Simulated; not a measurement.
## In2S3: complex band structure

Wanted: the complex bands of In2S3 across its gap.

Method: PBE DFT, plane waves, PAW files, in the first sound run; inputs show where later runs differ.

Report form: the programs' logs are mostly left out.

### Step 1. The starting structure

The structure is orthorhombic, space group Imm2 (No. 44). Conventional cell: a = 3.969 Å, b = 12.086 Å, c = 5.585 Å, α = 90.00°, β = 90.00°, γ = 90.00°. In has 4 S at 2.39 to 2.52 Å nearest. S has 3 In at 2.51 to 2.52 Å nearest. Nearest to S lie 2 In at 2.39 Å. Farther neighbours and most contacts between anions are not listed.

### Step 2. The bulk crystal and its band edges

The energy window and the wavevectors of the next steps follow from the band edges, so these are searched first, off the mesh as well.

input.yaml reads:

```yaml
crystal:
  lattice:
    - [-1.984383, 6.04316297, 2.79250246]
    - [1.984383, -6.04316297, 2.79250246]
    - [1.984383, 6.04316297, -2.79250246]
  atoms:
    - { symbol: In, position: [0.8347406, 0.99162093, 0.84311967] }
    - { symbol: In, position: [0.14850126, 0.99162093, 0.15688033] }
    - { symbol: S, position: [0.10597994, 0.768543485, 0.337436455] }
    - { symbol: S, position: [0.43110703, 0.768543485, 0.662563545] }
    - { symbol: S, position: [0.72967216, 0.72967216, 0.0] }
kpoints:
  mp_grid: { grid: [7, 7, 7] }
  band_path: { path: [VBM, CBM], npoints: 30 }
scf:
  occupations: { method: fixed }
hamiltonian:
  xc: pbe
output:
  eigenvalues: true
```

The run is started by

```console
dft run input.yaml --threads 2 --pin off --max-ram 4096MiB --backend cpu --events-out ev --progress --plain --runs-dir out
```

Wall time 54 s (2 threads of Arm Neoverse N1, shared host); peak memory 0.43 GiB.

Numbers from this step:

* free energy: -13904.5158 eV
* Fermi energy: 5.251 eV
* gap on the k-mesh: 0.8582 eV
* gap on path: 0.8546 eV, by band count; negative where bands overlap
* direct gap on path: 0.9226 eV
* edge places on path: 0, 2.011 1/A along the path

The electronic bands at the labelled points (eV, zero at the Fermi level (highest filled level under fixed occupations); v1 is the highest filled band, c1 the lowest empty one):

```
  point     v4     v3     v2     v1    c1    c2    c3    c4
    VBM  -1.77  -1.76  -1.62   0.00  2.09  2.47  2.52  4.65
halfway  -2.23  -1.96  -1.41  -0.85  2.42  3.10  4.57  5.01
    CBM  -1.83  -0.87  -0.78  -0.06  0.86  2.94  4.31  4.55
```

The searched edges give 0.855 eV, against 0.858 eV on the mesh.

### Step 3. Complex bands

This step: PBE DFT, plane waves, PAW files; complex bands by layer matching along the plane's normal.

The same crystal is laid in a cell whose first two vectors span the (010) plane (indices of the standard conventional cell, whose axes can be ordered otherwise than in the bulk input). At fixed energy and wavevector in the plane the solver finds all kz, real and complex. A few wavevectors are listed, (0, 0) and (0.5, 0) in units of the plane's reciprocal vectors; the slowest state needn't be among them.

input.yaml reads:

```yaml
crystal:
  lattice:
    - [5.58500492, 0.0, 0.0]
    - [0.0, 3.968766, 0.0]
    - [2.79250246, 1.984383, 6.04316297]
  atoms:
    - { symbol: In, position: [0.1652594, 0.15688033, 0.68623934] }
    - { symbol: In, position: [0.85149874, 0.84311967, 0.31376066] }
    - { symbol: S, position: [0.89402006, 0.662563545, 0.67487291] }
    - { symbol: S, position: [0.56889297, 0.337436455, 0.32512709] }
    - { symbol: S, position: [0.27032784, 0.0, 0.0] }
kpoints:
  mp_grid: { grid: [6, 6, 6] }
scf:
  occupations: { method: fixed }
hamiltonian:
  xc: pbe
output:
  eigenvalues: true
  transmission:
    leads: [[0, 0]]
    kpoints: [[0.0, 0.0], [0.5, 0.0]]
    e_range: [-1.0, 1.85]
    de: 0.06
```

Elapsed: 48 s, on 2 threads; peak memory 0.61 GiB.

This step gave:

| Quantity | Value |
| --- | --- |
| free energy | -13904.5150 eV |
| Fermi energy | 5.254 eV |
| gap on the k-mesh | 0.8545 eV |
| level to which the leads are filled | 0.4272 eV from the Fermi level |
| decay constant at the filling level, zone centre | 0.1353 Å⁻¹ |
| decay constant at the filling level, slowest listed point | 0.1353 Å⁻¹ |

K parallel (0, 0); values up to 1.5 1/Å, a degenerate pair printed once or twice; energies at which all values exceed this have no row. Table of Im kz of the slowest decaying states by energy, zero at the highest filled level on the SCF mesh:

```
energy (eV)  decay 1 (Å⁻¹)  decay 2 (Å⁻¹)  decay 3 (Å⁻¹)  decay 4 (Å⁻¹)
      -1.00          0.291          0.554          0.873           1.08
      -0.88          0.295          0.601          0.824           1.07
      -0.70         0.0935          0.139          0.299          0.669
      -0.58          0.116          0.214          0.301          0.676
      -0.46          0.132          0.268          0.302          0.605
      -0.28          0.147          0.303          0.332          0.477
      -0.16          0.152          0.303          0.345          0.369
      -0.04          0.155          0.302          0.404          0.836
       0.02          0.155          0.167          0.301          0.420
       0.14          0.154          0.299          0.365          0.452
       0.26          0.149          0.297          0.442          0.484
       0.44          0.135          0.292          0.508          0.533
       0.56          0.120          0.288          0.538          0.570
       0.68         0.0971          0.284          0.562          0.613
       0.86          0.276          0.590          0.733          0.879
       0.98          0.270          0.605          0.728          0.878
       1.10          0.263          0.619          0.721          0.875
       1.28          0.251          0.636          0.709          0.859
       1.40          0.243          0.646          0.699          0.846
       1.52          0.233          0.655          0.688          0.832
       1.70          0.216          0.667          0.668          0.809
       1.82          0.203          0.651          0.676          0.796
```

K parallel (0, 0). Table of Re kz of states that move upwards by energy, zero at the highest filled level on the SCF mesh:

```
energy (eV)  channel 1 (Å⁻¹)  channel 2 (Å⁻¹)
      -1.00           -0.222          -0.0864
      -0.88           -0.146          -0.0153
      -0.82          -0.0872                -
      -0.70                -                -
      -0.64                -                -
      -0.52                -                -
      -0.40                -                -
      -0.34                -                -
      -0.22                -                -
      -0.10                -                -
      -0.04            0.235                -
       0.02                -                -
       0.08                -                -
       0.14                -                -
       0.26                -                -
       0.38                -                -
       0.44                -                -
       0.56                -                -
       0.68                -                -
       0.74                -                -
       0.86           0.0191                -
       0.92           0.0657                -
       1.04            0.116                -
       1.16            0.155                -
       1.22            0.174                -
       1.34            0.210                -
       1.46            0.246                -
       1.52            0.264                -
       1.64            0.302                -
       1.70            0.322                -
       1.82            0.364                -
```

K parallel (0.5, 0); values up to 1.5 1/Å, a degenerate pair printed once or twice; energies at which all values exceed this have no row. Table of Im kz of the slowest decaying states by energy, zero at the highest filled level on the SCF mesh:

```
energy (eV)  decay 1 (Å⁻¹)  decay 2 (Å⁻¹)  decay 3 (Å⁻¹)  decay 4 (Å⁻¹)
     -1.000          0.330          0.353          0.634           1.34
     -0.820          0.338          0.393          0.625           1.33
     -0.580          0.346          0.426          0.594           1.30
     -0.400          0.350          0.440          0.544           1.28
     -0.220          0.323          0.353          0.449           1.27
      0.020          0.354          0.454          0.561           1.24
      0.200          0.354          0.452          0.608           1.22
      0.380          0.352          0.447          0.636           1.20
      0.620          0.349          0.435          0.660           1.17
      0.800          0.346          0.421          0.672           1.15
      0.980          0.341          0.403          0.680           1.13
      1.220          0.335          0.368          0.686           1.10
      1.400          0.330          0.332          0.688           1.08
      1.580          0.279          0.325          0.689           1.05
      1.820          0.131          0.324          0.687           1.02
```

At the listed wavevectors the last open channel is at -0.04 eV and the next at +0.86 eV on the grid. At +0.44 eV, the grid energy nearest the filling level (the middle of the gap on the SCF mesh), the slowest state at the listed wavevectors decays with κ = 0.135 Å⁻¹, its amplitude falling by e over 7.4 Å. Through 1 nm of this crystal that state's transmission falls by exp(−2 × 0.135 Å⁻¹ × 10 Å) = 0.067.

### Step 4. Decay over the two-dimensional zone

The listed points could miss the slowest state, so one energy near mid-gap is solved on a mesh of 12×16.

Edit input.yaml of step 3 so:

```diff
@@ -19,6 +19,2 @@
   eigenvalues: true
-  transmission:
-    leads: [[0, 0]]
-    kpoints: [[0.0, 0.0], [0.5, 0.0]]
-    e_range: [-1.0, 1.85]
-    de: 0.06
+  transmission: { leads: [[0, 0]], kmesh: [12, 16], e_range: [0.43, 0.44], de: 0.05 }
```

Run time: 2.3 min. Hardware: 2 threads; peak memory 0.67 GiB; 4.6 min of CPU time.

This step gave:

* least decay constant on the mesh: 0.1363 Å⁻¹

Slowest decay constant (1/Å; 0 where a channel is open) over k1 and k2. At 0.4300 eV from the Fermi level.

Values, 16 rows by 12 columns:
```
0.268 0.261 0.272 0.290 0.306 0.315 0.318 0.315 0.306 0.290 0.272 0.261
0.290 0.269 0.264 0.276 0.292 0.304 0.308 0.304 0.292 0.276 0.264 0.269
0.317 0.292 0.271 0.268 0.278 0.289 0.294 0.289 0.278 0.268 0.271 0.292
0.340 0.324 0.293 0.270 0.266 0.272 0.275 0.272 0.266 0.270 0.293 0.324
0.352 0.344 0.327 0.287 0.261 0.252 0.252 0.252 0.261 0.287 0.327 0.344
0.356 0.345 0.332 0.317 0.263 0.228 0.218 0.228 0.263 0.317 0.332 0.345
0.353 0.343 0.331 0.316 0.272 0.197 0.170 0.197 0.272 0.316 0.331 0.343
0.352 0.341 0.334 0.316 0.278 0.177 0.136 0.177 0.278 0.316 0.334 0.341
0.353 0.343 0.331 0.316 0.272 0.197 0.170 0.197 0.272 0.316 0.331 0.343
0.356 0.345 0.332 0.317 0.263 0.228 0.218 0.228 0.263 0.317 0.332 0.345
0.352 0.344 0.327 0.287 0.261 0.252 0.252 0.252 0.261 0.287 0.327 0.344
0.340 0.324 0.293 0.270 0.266 0.272 0.275 0.272 0.266 0.270 0.293 0.324
0.317 0.292 0.271 0.268 0.278 0.289 0.294 0.289 0.278 0.268 0.271 0.292
0.290 0.269 0.264 0.276 0.292 0.304 0.308 0.304 0.292 0.276 0.264 0.269
0.268 0.261 0.272 0.290 0.306 0.315 0.318 0.315 0.306 0.290 0.272 0.261
0.260 0.269 0.288 0.305 0.316 0.321 0.323 0.321 0.316 0.305 0.288 0.269
```
Columns: k1 (b1) from -0.5 to 0.417; rows upwards: k2 (b2) from -0.5 to 0.438.

The least value on the mesh is 0.136 Å⁻¹ at +0.43 eV. At that energy the listed points give about 0.136 Å⁻¹ by interpolation, so the mesh holds no clearly slower state.

### Step 5. Band edges under strain, k-mesh 6×6×6, strain -0.04

This step: PBE DFT, plane waves, PAW files.

The edges again under strain -0.04, with the ions at fixed fractions.

Edit input.yaml of step 4 so:

```diff
@@ -2,5 +2,5 @@
   lattice:
-    - [5.58500492, 0.0, 0.0]
-    - [0.0, 3.968766, 0.0]
-    - [2.79250246, 1.984383, 6.04316297]
+    - [5.3616047232, 0.0, 0.0]
+    - [0.0, 3.81001536, 0.0]
+    - [2.6808023616, 1.90500768, 5.8014364512]
   atoms:
@@ -13,2 +13,3 @@
   mp_grid: { grid: [6, 6, 6] }
+  band_path: { path: [VBM, CBM], npoints: 30 }
 scf:
@@ -19,2 +20 @@
   eigenvalues: true
-  transmission: { leads: [[0, 0]], kmesh: [12, 16], e_range: [0.43, 0.44], de: 0.05 }
```

Run time: 41 s. Hardware: 2 threads; peak memory 0.38 GiB.

Numbers from this step:

```
free energy         : -13903.9119 eV
Fermi energy        : 6.704 eV
gap on the k-mesh   : 1.277 eV
gap on path         : 1.277 eV, by band count; negative where bands overlap
direct gap on path  : 1.353 eV
edge places on path : 0, 0.5415 1/A along the path
```

Electronic bands along the path, in eV, zero at the Fermi level (highest filled level under fixed occupations); v1 is the highest filled band, c1 the lowest empty one:

```
  point     v4     v3     v2     v1    c1    c2    c3    c4
    VBM  -1.96  -1.94  -1.68   0.00  2.37  2.65  2.86  4.94
halfway  -1.81  -1.75  -1.10  -0.04  1.99  2.86  3.67  5.21
    CBM  -1.96  -0.84  -0.73  -0.08  1.28  3.14  4.33  5.01
```

The searched edges give 1.28 eV, as on the mesh.

### Step 6. Complex bands under strain, strain -0.04

This step: PBE DFT, plane waves, PAW files; complex bands by layer matching along the plane's normal.

The complex bands of the strained cell.

Edit input.yaml of step 5 so:

```diff
@@ -13,3 +13,2 @@
   mp_grid: { grid: [6, 6, 6] }
-  band_path: { path: [VBM, CBM], npoints: 30 }
 scf:
@@ -20 +19,6 @@
   eigenvalues: true
+  transmission:
+    leads: [[0, 0]]
+    kpoints: [[0.0, 0.0], [0.5, 0.0]]
+    e_range: [-1.0, 2.28]
+    de: 0.07
```

Wall time 43 s (2 threads); peak memory 0.58 GiB; 82 s of CPU time.

This step gave:

```
level to which the leads are filled                       : 0.6387 eV from the Fermi level
decay constant at the filling level, zone centre          : 0.1594 Å⁻¹
decay constant at the filling level, slowest listed point : 0.1594 Å⁻¹
```

K parallel (0, 0); values up to 1.5 1/Å, a degenerate pair printed once or twice; energies at which all values exceed this have no row. Table of Im kz of the slowest decaying states by energy, zero at the highest filled level on the SCF mesh:

```
energy (eV)  decay 1 (Å⁻¹)  decay 2 (Å⁻¹)  decay 3 (Å⁻¹)  decay 4 (Å⁻¹)
      -1.00          0.291          0.527          0.895           1.08
      -0.86          0.294          0.576          0.841           1.07
      -0.65         0.0953          0.127          0.297          0.649
      -0.51          0.121          0.205          0.297          0.658
      -0.37          0.138          0.260          0.298          0.561
      -0.16          0.156          0.296          0.325          0.338
      -0.02          0.163          0.294          0.361          0.820
       0.12          0.167          0.292          0.342          0.395
       0.26          0.169          0.288          0.426          0.436
       0.47          0.165          0.282          0.470          0.509
       0.61          0.159          0.277          0.500          0.540
       0.75          0.150          0.271          0.530          0.564
       0.96          0.126          0.260          0.579          0.592
       1.10         0.0986          0.252          0.607          0.620
       1.24         0.0473          0.242          0.621          0.687
       1.38          0.231          0.632          0.738          0.814
       1.59          0.212          0.648          0.723          0.771
       1.73          0.197          0.657          0.712          0.742
       1.87          0.179          0.665          0.699          0.712
       2.08          0.143          0.666          0.677          0.677
       2.22          0.107          0.633          0.661          0.686
```

K parallel (0.5, 0); values up to 1.5 1/Å, a degenerate pair printed once or twice; energies at which all values exceed this have no row. Table of Im kz of the slowest decaying states by energy, zero at the highest filled level on the SCF mesh:

```
energy (eV)  decay 1 (Å⁻¹)  decay 2 (Å⁻¹)  decay 3 (Å⁻¹)  decay 4 (Å⁻¹)
      -1.00          0.342          0.367          0.616           1.35
      -0.86          0.345          0.397          0.605           1.33
      -0.65          0.349          0.429          0.575           1.31
      -0.51          0.351          0.443          0.538           1.30
      -0.37          0.352          0.454          0.463           1.28
      -0.16          0.353          0.464          0.481           1.26
      -0.02          0.353          0.468          0.550           1.25
       0.12          0.353          0.469          0.587           1.23
       0.26          0.352          0.468          0.612           1.22
       0.47          0.350          0.464          0.637           1.20
       0.61          0.348          0.459          0.649           1.18
       0.75          0.345          0.452          0.658           1.16
       0.96          0.340          0.438          0.668           1.14
       1.10          0.336          0.426          0.672           1.12
       1.24          0.332          0.412          0.676           1.10
       1.38          0.328          0.395          0.677           1.09
       1.59          0.320          0.364          0.678           1.06
       1.73          0.315          0.337          0.677           1.04
       1.87          0.303          0.310          0.676           1.02
       2.08          0.228          0.303          0.672          0.990
       2.22          0.136          0.300          0.669          0.969
```

At the listed wavevectors the last open channel is at -0.02 eV and the next at +1.31 eV on the grid. At +0.61 eV, the grid energy nearest the filling level (the middle of the gap on the SCF mesh), the slowest state at the listed wavevectors decays with κ = 0.159 Å⁻¹, its amplitude falling by e over 6.3 Å; the first such run, plane (010), gave 0.135 Å⁻¹.

### Step 7. Band edges under strain, k-mesh 6×6×6, strain -0.02

This step: PBE DFT, plane waves, PAW files.

The edges again under strain -0.02, with the ions at fixed fractions.

input.yaml reads:

```yaml
crystal:
  lattice:
    - [5.4733048216, 0.0, 0.0]
    - [0.0, 3.88939068, 0.0]
    - [2.7366524108, 1.94469534, 5.9222997106]
  atoms:
    - { symbol: In, position: [0.1652594, 0.15688033, 0.68623934] }
    - { symbol: In, position: [0.85149874, 0.84311967, 0.31376066] }
    - { symbol: S, position: [0.89402006, 0.662563545, 0.67487291] }
    - { symbol: S, position: [0.56889297, 0.337436455, 0.32512709] }
    - { symbol: S, position: [0.27032784, 0.0, 0.0] }
kpoints:
  mp_grid: { grid: [6, 6, 6] }
  band_path: { path: [VBM, CBM], npoints: 30 }
scf:
  occupations: { method: fixed }
hamiltonian:
  xc: pbe
output:
  eigenvalues: true
```

It took 44 s on 2 threads; peak memory 0.39 GiB.

This step gave:

| Property | Result |
| --- | --- |
| free energy | -13904.3271 eV |
| Fermi energy | 5.949 eV |
| gap on the k-mesh | 1.054 eV |
| gap on path | 1.054 eV, by band count; negative where bands overlap |
| direct gap on path | 1.127 eV |
| edge places on path | 0, 0.5305 1/A along the path |

Electronic bands along the path, in eV, zero at the Fermi level (highest filled level under fixed occupations); v1 is the highest filled band, c1 the lowest empty one:

```
  point     v4     v3     v2     v1    c1    c2    c3    c4
    VBM  -1.86  -1.85  -1.66   0.00  2.36  2.44  2.68  4.79
halfway  -1.76  -1.69  -1.09  -0.04  1.74  2.83  3.50  5.08
    CBM  -1.90  -0.86  -0.76  -0.07  1.05  3.05  4.33  4.76
```

The searched edges give 1.05 eV, as on the mesh.

Between step 5 and this run (strain -0.02) the value for the gap on path moves from 1.28 eV to 1.05 eV. That is -112 meV per 1 % of strain between these two points.

(Continued in part 2 of 2.)

[Logs are printed without paths, hosts, clocks, repeated set-up lines and the standing remarks that a program may print on its own settings, such as how far it seeks lower states.]

[Hosts, paths, dates, database ids (printed as entryN), source tags and the programs' standing remarks are cut or masked in the printed files.]
